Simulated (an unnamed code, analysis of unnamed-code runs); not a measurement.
# Migration in Ga2S3 (Cc): V_S hop (3.7 Å), charge 0, part 2 of 3

How high is the barrier when S changes place in Ga2S3 (Cc)? The case: V_S hop (3.7 Å), charge 0, in a cell of 80 host atoms with 1 S taken out.

unnamed code; plane-wave PAW DFT, PBEsol; nudged elastic band between two relaxed defect structures.

So far: The starting structure; Relaxation of the start point, charge 0.

## (3) Relaxation of the end point, charge 0

Level of this step: plane-wave PAW DFT, PBEsol; relaxation of all atoms of a defect supercell (unnamed code).

The end point is relaxed in the same cell and settings, so that the two energies compare. Atoms more than 3.2 Å from the middle of the hop start where the first relaxation left them, the nearer ones on or close to their ideal places, with small random displacements.

The input, q0.end/input.yaml:

```yaml
crystal:
  lattice:
    - [11.12258966, -6.39364799, -0.00846553]
    - [11.12258966, 6.39364799, -0.00846553]
    - [-7.20867962, 0.0, 12.01065786]
  atoms:
    - { symbol: Ga, position: [0.3629549, 0.43319575, 0.18771032] }
    - { symbol: Ga, position: [0.43204985, 0.36527184, 0.44032218] }
[... 2 atom lines left out ...]
    - { symbol: S, position: [0.37779994, 0.28152977, 0.24743042] }
[... 37 atom lines left out ...]
    - { symbol: Ga, position: [0.67665058, 0.27805601, 0.18738119] }
    - { symbol: Ga, position: [0.7765625, 0.17983946, 0.43578605] }
[... 1 atom line left out ...]
    - { symbol: S, position: [0.77623464, 0.38291454, 0.4986437] }
    - { symbol: S, position: [0.619733, 0.206772, 0.494071] }
[... 1 atom line left out ...]
    - { symbol: S, position: [0.54254397, 0.46110038, 0.25914445] }
[... 8 atom lines left out ...]
    - { symbol: S, position: [0.89426448, 0.0791124, 0.51779069] }
[... 1 atom line left out ...]
    - { symbol: Ga, position: [0.86049202, 0.93909611, 0.19302161] }
    - { symbol: Ga, position: [0.91401977, 0.88022746, 0.44033154] }
[... 3 atom lines left out ...]
    - { symbol: S, position: [0.77234495, 0.87722497, 0.49786066] }
[... 3 atom lines left out ...]
    - { symbol: S, position: [0.54502023, 0.95836634, 0.25855651] }
[... 9 atom lines left out ...]
    - { symbol: S, position: [0.54621214, 0.9556073, 0.75875523] }
basis:
  ecutwfc: 420
  xc_grid: 2
hamiltonian:
  xc: pbesol
kpoints:
  mp_grid: { grid: [1, 1, 1], shift: [0.25, 0.25, 0.25] }
scf:
  occupations: { method: fixed }
  max_iter: 100
output:
  forces: true
relax:
  f_tol: 0.02
  max_steps: 70
  random_displacement: { amplitude: 0.01, seed: 5074 }
```

On the command line:

```bash
$ dft run input.yaml --threads 32 --pin off --max-ram 84787MiB --backend cuda --events-out ev --progress --plain --runs-dir out --max-vram 78GiB
```

Numbers of over 12 decimals in the logs are rounded to 6 here.

Log:

```text
[...]
Crystal: 79 atoms, lattice volume = 1707.470 Å³
Basis set: ecut = 420 eV, 33429 PW (Γ), exchange–correlation on 180×180×192 points (8 copies of the dense FFT grid, shifted against one another)
Bands: 428, of which v1, the nominal top of the filled ones, is band 349 counted from 1 (348 counted from 0)
Symmetry: 1 space group operations
k-points: 1
[...]
SCF iter   1: F=—  HF=-161418.922152 eV  |F-HF|=—  |Δ(HF+E_count)|=         —  Δρ=4.91e-3  dr2=7.16e-1  ethr=1.77e-3  ⟨swp⟩=5.0  Hψ=1471  notcnv=0  defer=76
[...]
SCF iter   2: F=—  HF=-161418.737657 eV  |F-HF|=—  |Δ(HF+E_count)|=   1.84e-1  Δρ=1.81e-3  dr2=9.58e-2  ethr=1.03e-4  ⟨swp⟩=4.0  Hψ=666  notcnv=0  defer=77
[...]
SCF iter   7: F=-161418.719463 eV  HF=-161418.719463 eV  |F-HF|=9.69e-8  |Δ(HF+E_count)|=   2.48e-5  Δρ=1.00e-5  dr2=2.50e-6  ethr=1.43e-9  ⟨swp⟩=4.0  Hψ=1329  notcnv=0
[...]
- { symbol: S, position: [0.217507, 0.609261, 0.241457] }
    - { symbol: S, position: [0.113534, 0.709386, 0.488277] }
    - { symbol: S, position: [0.456780, 0.546202, 0.014191] }
    - { symbol: S, position: [0.048361, 0.954173, 0.260360] }
    - { symbol: Ga, position: [0.364192, 0.932074, 0.688244] }
    - { symbol: Ga, position: [0.430668, 0.865874, 0.939953] }
    - { symbol: Ga, position: [0.177199, 0.778818, 0.682204] }
    - { symbol: Ga, position: [0.276397, 0.679126, 0.935882] }
    - { symbol: S, position: [0.376114, 0.782852, 0.746442] }
    - { symbol: S, position: [0.279977, 0.877557, 0.996322] }
[...]
- { symbol: Ga, position: [0.862426, 0.430216, 0.191210] }
[...]
- { symbol: Ga, position: [0.864902, 0.934642, 0.688374] }
    - { symbol: Ga, position: [0.931563, 0.865040, 0.938156] }
    - { symbol: Ga, position: [0.678578, 0.780829, 0.685257] }
    - { symbol: Ga, position: [0.775911, 0.686371, 0.939965] }
[...]
- { symbol: S, position: [0.702126, 0.626327, 0.746883] }
    - { symbol: S, position: [0.618157, 0.705526, 0.993803] }
    - { symbol: S, position: [0.954451, 0.548308, 0.511747] }
    - { symbol: S, position: [0.542041, 0.961172, 0.757100] }
[key lines of the parts left out:]
SCF converged after 7 iterations
```

Elapsed: 16 s, on 1 × NVIDIA GB200 with 32 threads of Arm Neoverse V2, shared host; peak memory 1.5 GiB.

Relaxation path:

```tsv
step	energy less that of the first step (eV)	largest force component (eV/Å)
1	0.0000	13.3040
3	-4.5223	1.1189
5	-5.2016	0.2791
7	-5.2675	0.3720
9	-5.3229	0.1381
11	-5.4373	0.3176
13	-5.5506	0.3464
15	-5.5764	0.1522
17	-5.5813	0.0335
19	-5.5820	0.0112
```

Relaxation step 7 was tried and not accepted.

The atoms that moved most (Å, from the sites as typed, ahead of the random displacement):

```tsv
atom	dx	dy	dz	length
S58	0.600	-0.620	-0.373	0.940
S49	-0.398	-0.636	0.104	0.758
Ga43	-0.376	-0.629	-0.059	0.735
Ga44	0.007	0.119	0.692	0.702
Ga52	-0.061	0.174	-0.582	0.610
Ga60	0.306	0.377	-0.072	0.491
S6	-0.250	0.321	0.072	0.413
S59	-0.212	0.071	0.296	0.371
```

Neighbours of S47 at the end:

```tsv
atom	distance (Å)
Ga44	2.243
Ga52	2.354
Ga2	2.369
S65	3.562
S69	3.567
S5	3.602
S56	3.602
S19	3.619
```

Numbers from this step:

```yaml
free_energy: -161424.3015 eV
r_m_s_move_of_the_farther_half_of_the_atoms: 0.06056 Å
largest_move_from_the_ideal_geometry_of_this_structure_a_common_shift_of_the_far_atoms_taken_out: 0.7380 Å
```

The relaxation gained 5.582 eV and ended with a largest force component of 0.011 eV/Å. The end lies within 1 meV of the start.

## (4) Nudged elastic band, charge 0

5 movable images are laid between the ends on a pair-potential path, which keeps atoms from colliding in the first guess. Each image feels the true force across the path and a spring force along it. The highest image is set to climb to the top of the path.

This step: plane-wave PAW DFT, PBEsol; nudged elastic band between two relaxed defect structures.

The input, q0.neb/input.yaml:

```yaml
crystal:
  lattice:
    - [11.12258966, -6.39364799, -0.00846553]
    - [11.12258966, 6.39364799, -0.00846553]
    - [-7.20867962, 0.0, 12.01065786]
  atoms:
    - { symbol: Ga, position: [0.36399882, 0.43199936, 0.18740107] }
    - { symbol: Ga, position: [0.47938922, 0.34336751, 0.43616523] }
    - { symbol: Ga, position: [0.18527847, 0.27640279, 0.18939465] }
    - { symbol: Ga, position: [0.2823266, 0.17963413, 0.43519625] }
    - { symbol: S, position: [0.38027313, 0.27931986, 0.24138238] }
    - { symbol: S, position: [0.31381704, 0.36198753, 0.49052167] }
    - { symbol: S, position: [0.20452404, 0.11855188, 0.24315821] }
    - { symbol: S, position: [0.12261707, 0.20492871, 0.49237123] }
    - { symbol: S, position: [0.46009736, 0.04257364, 0.00634772] }
    - { symbol: S, position: [0.0464851, 0.45680414, 0.25978321] }
    - { symbol: Ga, position: [0.37041935, 0.42594974, 0.68233641] }
    - { symbol: Ga, position: [0.43358424, 0.3653925, 0.93776847] }
    - { symbol: Ga, position: [0.18189788, 0.27655812, 0.68355877] }
    - { symbol: Ga, position: [0.27974288, 0.1791652, 0.93460057] }
    - { symbol: S, position: [0.38151403, 0.28068206, 0.74477809] }
    - { symbol: S, position: [0.2827207, 0.37785496, 0.99382416] }
    - { symbol: S, position: [0.20615772, 0.11898229, 0.74165948] }
    - { symbol: S, position: [0.12536237, 0.20257739, 0.99630486] }
    - { symbol: S, position: [0.45975991, 0.04140115, 0.50903892] }
    - { symbol: S, position: [0.04741894, 0.4550551, 0.76130002] }
    - { symbol: Ga, position: [0.36495077, 0.93116015, 0.18934419] }
    - { symbol: Ga, position: [0.43113712, 0.86292306, 0.43916327] }
    - { symbol: Ga, position: [0.17820228, 0.77698969, 0.18536828] }
    - { symbol: Ga, position: [0.27291795, 0.6780261, 0.43174853] }
    - { symbol: S, position: [0.37665973, 0.78046075, 0.24572644] }
    - { symbol: S, position: [0.27880661, 0.87720942, 0.49511934] }
    - { symbol: S, position: [0.20092533, 0.61801216, 0.23982988] }
    - { symbol: S, position: [0.10836822, 0.71813414, 0.49082826] }
    - { symbol: S, position: [0.46216839, 0.54321949, 0.00225125] }
    - { symbol: S, position: [0.04531658, 0.957435, 0.26370548] }
    - { symbol: Ga, position: [0.36590005, 0.93002095, 0.68719285] }
    - { symbol: Ga, position: [0.43105202, 0.86472535, 0.93770592] }
    - { symbol: Ga, position: [0.17832453, 0.776566, 0.68197464] }
    - { symbol: Ga, position: [0.27788453, 0.67769117, 0.93157801] }
    - { symbol: S, position: [0.37667934, 0.78083639, 0.7450652] }
    - { symbol: S, position: [0.28177716, 0.87665246, 0.99582217] }
    - { symbol: S, position: [0.20869688, 0.61394396, 0.73765943] }
    - { symbol: S, position: [0.12222961, 0.70079705, 0.99225356] }
    - { symbol: S, position: [0.45293816, 0.5489528, 0.51016859] }
    - { symbol: S, position: [0.04562536, 0.95556011, 0.76120222] }
    - { symbol: Ga, position: [0.86636381, 0.43194778, 0.19382073] }
    - { symbol: Ga, position: [0.92938754, 0.36294882, 0.44070505] }
    - { symbol: Ga, position: [0.67769451, 0.27685962, 0.18707194] }
    - { symbol: Ga, position: [0.70941706, 0.20787718, 0.43187496] }
    - { symbol: S, position: [0.8762808, 0.2800845, 0.24705492] }
    - { symbol: S, position: [0.77727856, 0.38171816, 0.49833445] }
    - { symbol: S, position: [0.69538709, 0.12115729, 0.23883975] }
    - { symbol: S, position: [0.96426837, 0.03927145, 0.01117741] }
    - { symbol: S, position: [0.54358789, 0.45990399, 0.2588352] }
    - { symbol: Ga, position: [0.86501091, 0.43198007, 0.68700113] }
    - { symbol: Ga, position: [0.94368934, 0.36824738, 0.94987834] }
    - { symbol: Ga, position: [0.70729047, 0.28649515, 0.7425702] }
    - { symbol: Ga, position: [0.78174102, 0.17472282, 0.94382142] }
    - { symbol: S, position: [0.89110913, 0.28157716, 0.75705999] }
    - { symbol: S, position: [0.78817698, 0.3715656, 0.99702366] }
    - { symbol: S, position: [0.70388392, 0.11623661, 0.74816882] }
    - { symbol: S, position: [0.61870347, 0.20315707, 0.99381274] }
    - { symbol: S, position: [0.8953084, 0.07791601, 0.51748144] }
    - { symbol: S, position: [0.54684849, 0.460059, 0.73681958] }
    - { symbol: Ga, position: [0.86153594, 0.93789972, 0.19271236] }
    - { symbol: Ga, position: [0.91506369, 0.87903107, 0.4400223] }
    - { symbol: Ga, position: [0.67959577, 0.77672826, 0.18541675] }
    - { symbol: Ga, position: [0.77348158, 0.67642451, 0.43572852] }
    - { symbol: S, position: [0.87572574, 0.78552906, 0.24902059] }
    - { symbol: S, position: [0.77338887, 0.87602858, 0.49755141] }
    - { symbol: S, position: [0.70257866, 0.6186046, 0.24225321] }
    - { symbol: S, position: [0.61605796, 0.69808434, 0.49146326] }
    - { symbol: S, position: [0.95750553, 0.55359564, 0.019515] }
    - { symbol: S, position: [0.54524884, 0.95764421, 0.26024539] }
    - { symbol: Ga, position: [0.86679836, 0.92711438, 0.68771689] }
    - { symbol: Ga, position: [0.93383819, 0.86095089, 0.93929697] }
    - { symbol: Ga, position: [0.67972724, 0.7725852, 0.68333126] }
    - { symbol: Ga, position: [0.77673253, 0.68192093, 0.937497] }
    - { symbol: S, position: [0.87800419, 0.77890367, 0.74631035] }
    - { symbol: S, position: [0.78242184, 0.87906488, 0.99813781] }
    - { symbol: S, position: [0.70588774, 0.61783856, 0.74573334] }
    - { symbol: S, position: [0.61881754, 0.70373874, 0.99293021] }
    - { symbol: S, position: [0.95726751, 0.54211996, 0.5062448] }
    - { symbol: S, position: [0.54725606, 0.95441092, 0.75844598] }
basis:
  ecutwfc: 420
  xc_grid: 2
hamiltonian:
  xc: pbesol
kpoints:
  mp_grid: { grid: [1, 1, 1], shift: [0.25, 0.25, 0.25] }
scf:
  occupations: { method: fixed }
  max_iter: 100
output:
  forces: true
neb:
  images: 5
  f_tol: 0.04
  climbing: true
  initial_path: idpp
  max_iterations: 45
  order_check: true
  final_atoms:
    - { symbol: Ga, position: [0.37984466, 0.41382423, 0.190166] }
    - { symbol: Ga, position: [0.42808908, 0.36561913, 0.43797423] }
[... 2 atom lines left out ...]
    - { symbol: S, position: [0.37715143, 0.27206674, 0.24785539] }
[... 37 atom lines left out ...]
    - { symbol: Ga, position: [0.70882608, 0.20825329, 0.18213228] }
    - { symbol: Ga, position: [0.78772759, 0.20604705, 0.49313651] }
[... 1 atom line left out ...]
    - { symbol: S, position: [0.78274131, 0.38981005, 0.50736129] }
    - { symbol: S, position: [0.61723891, 0.20277361, 0.49846092] }
[... 1 atom line left out ...]
    - { symbol: S, position: [0.5786251, 0.39415224, 0.26745247] }
[... 8 atom lines left out ...]
    - { symbol: S, position: [0.9611391, 0.04541745, 0.48646559] }
[... 1 atom line left out ...]
    - { symbol: Ga, position: [0.84428566, 0.97828591, 0.18670735] }
    - { symbol: Ga, position: [0.92704239, 0.86916558, 0.43288679] }
[... 3 atom lines left out ...]
    - { symbol: S, position: [0.78150349, 0.88039783, 0.49501698] }
[... 3 atom lines left out ...]
    - { symbol: S, position: [0.54249125, 0.95871413, 0.2593587] }
[... 9 atom lines left out ...]
    - { symbol: S, position: [0.5435003, 0.95910922, 0.75677516] }
```

Log:

```text
[...]
Warning: neb: disabling space-group detection — the band's intermediate images generally break the endpoint symmetry, so the full k-mesh is solved, and no spatial operation symmetrises the density, except that a semilocal band can use its path's symmetry [...]
[...]
parallel-image band execution: 3 concurrent image workers
NEB image 0
[...]
Crystal: 79 atoms, lattice volume = 1707.470 Å³
Basis set: ecut = 420 eV, 33429 PW (Γ), exchange–correlation on 180×180×192 points (8 copies of the dense FFT grid, shifted against one another)
Bands: 428, of which v1, the nominal top of the filled ones, is band 349 counted from 1 (348 counted from 0)
Symmetry: 1 space group operations
k-points: 1
[...]
SCF iter   1: F=—  HF=-161424.450609 eV  |F-HF|=—  |Δ(HF+E_count)|=         —  Δρ=4.74e-3  dr2=5.67e-1  ethr=1.77e-3  ⟨swp⟩=5.0  Hψ=1266  notcnv=0  defer=75
[...]
SCF iter   2: F=—  HF=-161424.312492 eV  |F-HF|=—  |Δ(HF+E_count)|=   1.38e-1  Δρ=1.74e-3  dr2=7.44e-2  ethr=8.12e-5  ⟨swp⟩=3.0  Hψ=812  notcnv=0  defer=77
[...]
SCF iter   9: F=-161424.301589 eV  HF=-161424.301589 eV  |F-HF|=5.18e-9  |Δ(HF+E_count)|=   1.68e-7  Δρ=9.93e-7  dr2=2.06e-8  ethr=1.43e-11  ⟨swp⟩=4.0  Hψ=1135  notcnv=0
SCF 1 converged in 9 iterations: F = -161424.301589 eV  dr2 = 2.06e-8
[...]
NSCF: frozen V_eff on 1 k-points
NEB image 6
[...]
SCF 2 converged in 9 iterations: F = -161424.301498 eV  dr2 = 2.05e-8
[...]
NEB end point (image 0): max|allowed force component| = 8.430e-3 eV/Å (the criterion of neb.relax_end_points is 1.000e-2)
NEB end point (image 6): max|allowed force component| = 1.116e-2 eV/Å (the criterion of neb.relax_end_points is 1.000e-2)
NEB image 1
[...]
SCF 3 converged in 9 iterations: F = -161423.037189 eV  dr2 = 2.97e-8
NEB image 2
[...]
SCF 4 converged in 10 iterations: F = -161420.918397 eV  dr2 = 2.92e-8
NEB image 3
[...]
SCF 5 converged in 10 iterations: F = -161420.329381 eV  dr2 = 4.77e-8
[...]
NEB image 4
[...]
SCF 6 converged in 9 iterations: F = -161421.610986 eV  dr2 = 8.36e-8
NEB image 5
[...]
SCF 7 converged in 9 iterations: F = -161423.214725 eV  dr2 = 3.75e-8
[...]
SCF 8 converged in 9 iterations: F = -161423.763685 eV  dr2 = 4.49e-8
[...]
SCF 13 converged in 8 iterations: F = -161423.860796 eV  dr2 = 7.78e-8
[...]
SCF 18 converged in 8 iterations: F = -161423.913799 eV  dr2 = 2.75e-8
[...]
SCF 23 converged in 8 iterations: F = -161423.992415 eV  dr2 = 9.45e-9
[...]
SCF 28 converged in 8 iterations: F = -161424.048140 eV  dr2 = 1.43e-8
[...]
SCF 33 converged in 7 iterations: F = -161424.087595 eV  dr2 = 9.86e-8
[...]
SCF 38 converged in 8 iterations: F = -161424.121264 eV  dr2 = 1.30e-8
[...]
SCF 43 converged in 7 iterations: F = -161424.085804 eV  dr2 = 7.34e-8
[...]
SCF 48 converged in 7 iterations: F = -161424.089365 eV  dr2 = 8.59e-8
[...]
SCF 53 converged in 8 iterations: F = -161424.079141 eV  dr2 = 1.20e-8
[...]
SCF 58 converged in 7 iterations: F = -161424.070198 eV  dr2 = 3.63e-8
[...]
SCF 63 converged in 7 iterations: F = -161424.065018 eV  dr2 = 3.86e-8
[...]
SCF 68 converged in 6 iterations: F = -161424.063426 eV  dr2 = 4.63e-8
[...]
SCF 73 converged in 5 iterations: F = -161421.673976 eV  dr2 = 1.26e-10
[...]
SCF 78 converged in 11 iterations: F = -161421.621572 eV  dr2 = 6.05e-10
[...]
SCF 83 converged in 10 iterations: F = -161421.648529 eV  dr2 = 1.12e-9
[...]
SCF 88 converged in 11 iterations: F = -161421.630162 eV  dr2 = 3.51e-10
[...]
SCF 93 converged in 11 iterations: F = -161421.627686 eV  dr2 = 5.28e-10
[...]
SCF 98 converged in 10 iterations: F = -161422.015257 eV  dr2 = 3.08e-8
[...]
SCF 103 converged in 11 iterations: F = -161421.751239 eV  dr2 = 5.56e-8
[...]
SCF 108 converged in 8 iterations: F = -161423.716374 eV  dr2 = 7.61e-8
[...]
- { symbol: Ga, position: [0.428247, 0.859614, 0.437125] }
    - { symbol: Ga, position: [0.167195, 0.783187, 0.187639] }
    - { symbol: Ga, position: [0.278401, 0.669265, 0.431397] }
    - { symbol: S, position: [0.369459, 0.777987, 0.244449] }
    - { symbol: S, position: [0.278110, 0.871216, 0.494008] }
    - { symbol: S, position: [0.196153, 0.619429, 0.240205] }
    - { symbol: S, position: [0.115933, 0.700444, 0.488821] }
    - { symbol: S, position: [0.461505, 0.541582, 0.001662] }
    - { symbol: S, position: [0.035932, 0.965745, 0.264227] }
    - { symbol: Ga, position: [0.363173, 0.929001, 0.686160] }
    - { symbol: Ga, position: [0.430656, 0.862377, 0.938416] }
    - { symbol: Ga, position: [0.178935, 0.770373, 0.680948] }
    - { symbol: Ga, position: [0.275738, 0.674691, 0.931907] }
    - { symbol: S, position: [0.375789, 0.779588, 0.745050] }
    - { symbol: S, position: [0.279958, 0.873562, 0.994488] }
    - { symbol: S, position: [0.206275, 0.610840, 0.737714] }
    - { symbol: S, position: [0.118486, 0.702181, 0.994089] }
    - { symbol: S, position: [0.462399, 0.536184, 0.500981] }
    - { symbol: S, position: [0.048861, 0.951900, 0.761254] }
    - { symbol: Ga, position: [0.854405, 0.432555, 0.193556] }
    - { symbol: Ga, position: [0.936916, 0.371678, 0.443763] }
    - { symbol: Ga, position: [0.679548, 0.251254, 0.197189] }
    - { symbol: Ga, position: [0.815973, 0.181719, 0.451864] }
    - { symbol: S, position: [0.870541, 0.282213, 0.253345] }
    - { symbol: S, position: [0.791396, 0.384853, 0.510566] }
    - { symbol: S, position: [0.651393, 0.166035, 0.309206] }
    - { symbol: S, position: [0.963514, 0.038906, 0.010272] }
    - { symbol: S, position: [0.542941, 0.451174, 0.242565] }
    - { symbol: Ga, position: [0.873405, 0.438940, 0.702704] }
    - { symbol: Ga, position: [0.940863, 0.367243, 0.953232] }
    - { symbol: Ga, position: [0.701973, 0.295162, 0.751065] }
    - { symbol: Ga, position: [0.777290, 0.172312, 0.946905] }
    - { symbol: S, position: [0.886699, 0.284383, 0.758926] }
    - { symbol: S, position: [0.782296, 0.369918, 0.996443] }
    - { symbol: S, position: [0.703189, 0.118729, 0.749998] }
    - { symbol: S, position: [0.617515, 0.195540, 0.996715] }
    - { symbol: S, position: [0.963368, 0.045491, 0.537030] }
    - { symbol: S, position: [0.540732, 0.465473, 0.735798] }
    - { symbol: Ga, position: [0.832277, 0.979592, 0.189341] }
    - { symbol: Ga, position: [0.929857, 0.865189, 0.436154] }
    - { symbol: Ga, position: [0.679199, 0.783083, 0.188349] }
    - { symbol: Ga, position: [0.771592, 0.684748, 0.435490] }
    - { symbol: S, position: [0.866146, 0.807146, 0.245447] }
    - { symbol: S, position: [0.778244, 0.883113, 0.497014] }
    - { symbol: S, position: [0.697507, 0.625254, 0.243435] }
    - { symbol: S, position: [0.618499, 0.698946, 0.491502] }
    - { symbol: S, position: [0.957187, 0.550827, 0.017628] }
    - { symbol: S, position: [0.538324, 0.957586, 0.262078] }
    - { symbol: Ga, position: [0.866516, 0.930366, 0.688814] }
    - { symbol: Ga, position: [0.931230, 0.861621, 0.939555] }
    - { symbol: Ga, position: [0.678527, 0.774778, 0.683795] }
    - { symbol: Ga, position: [0.775958, 0.684319, 0.940676] }
    - { symbol: S, position: [0.875782, 0.782080, 0.745671] }
    - { symbol: S, position: [0.776282, 0.880526, 0.992679] }
    - { symbol: S, position: [0.706397, 0.619340, 0.747534] }
    - { symbol: S, position: [0.619194, 0.704052, 0.995706] }
    - { symbol: S, position: [0.957043, 0.553578, 0.509446] }
    - { symbol: S, position: [0.543293, 0.954904, 0.756993] }
```

It took 58 s on 1 × NVIDIA GB200 with 32 threads; peak memory 2.8 GiB; 3.5 min of CPU time.

The column dr2 measures how far the density is from self-consistency, as an energy; F and HF (Harris–Foulkes) agree once it is small.

The path, image by image:

```tsv
image	path (Å)	energy (eV)	S47: x, y, z (Å)
0	0.000	0.0000	7.360, -3.671, 2.862
1	0.794	0.2382	7.280, -3.614, 2.997
2	1.588	1.4030	7.107, -3.457, 3.275
3	2.382	2.6276	6.863, -3.103, 3.707
4	3.601	1.7220	6.232, -2.902, 4.480
5	4.820	0.8193	5.766, -2.837, 5.420
6	6.039	0.0001	5.527, -2.650, 5.980
```

Read from the output:

| Quantity | Value |
| --- | --- |
| free energy | -161421.6740 eV |
| barrier forward | 2.628 eV |
| barrier backward | 2.628 eV |
| end less start | 9.08e-5 eV |
| hop length | 3.758 Å |

Track of the atom that was set to move:

```tsv
image	x (Å)	y (Å)	z (Å)	nearest neighbour	distance (Å)
0	7.36	-3.671	2.862	Ga	2.293
1	7.28	-3.614	2.997	Ga	2.294
2	7.107	-3.457	3.275	Ga	2.27
3	6.863	-3.103	3.707	Ga	2.189
4	6.232	-2.902	4.48	Ga	2.15
5	5.766	-2.837	5.42	Ga	2.174
6	5.527	-2.65	5.98	Ga	2.243
```

The band met its tolerance of 0.04 eV/Å after 14 iterations, with image 3 on top (the start counts as 0). S47, which moves farthest between the ends, has 3 Ga at 2.29 to 2.38 Å nearest at the start and 2 Ga at 2.19 to 2.49 Å at the top. In at least one step between neighbouring images a covalent bond changes partner or an atom goes far. The images sample such a step coarsely, so the top may lie higher.

(Part 2 of 3 ends here.)

[Logs are printed without paths, hosts, clocks, repeated set-up lines and the standing remarks that a program may print on its own settings, such as how far it seeks lower states.]

[Hosts, paths, dates, database ids (printed as entryN), source tags and the programs' standing remarks are cut or masked in the printed files.]
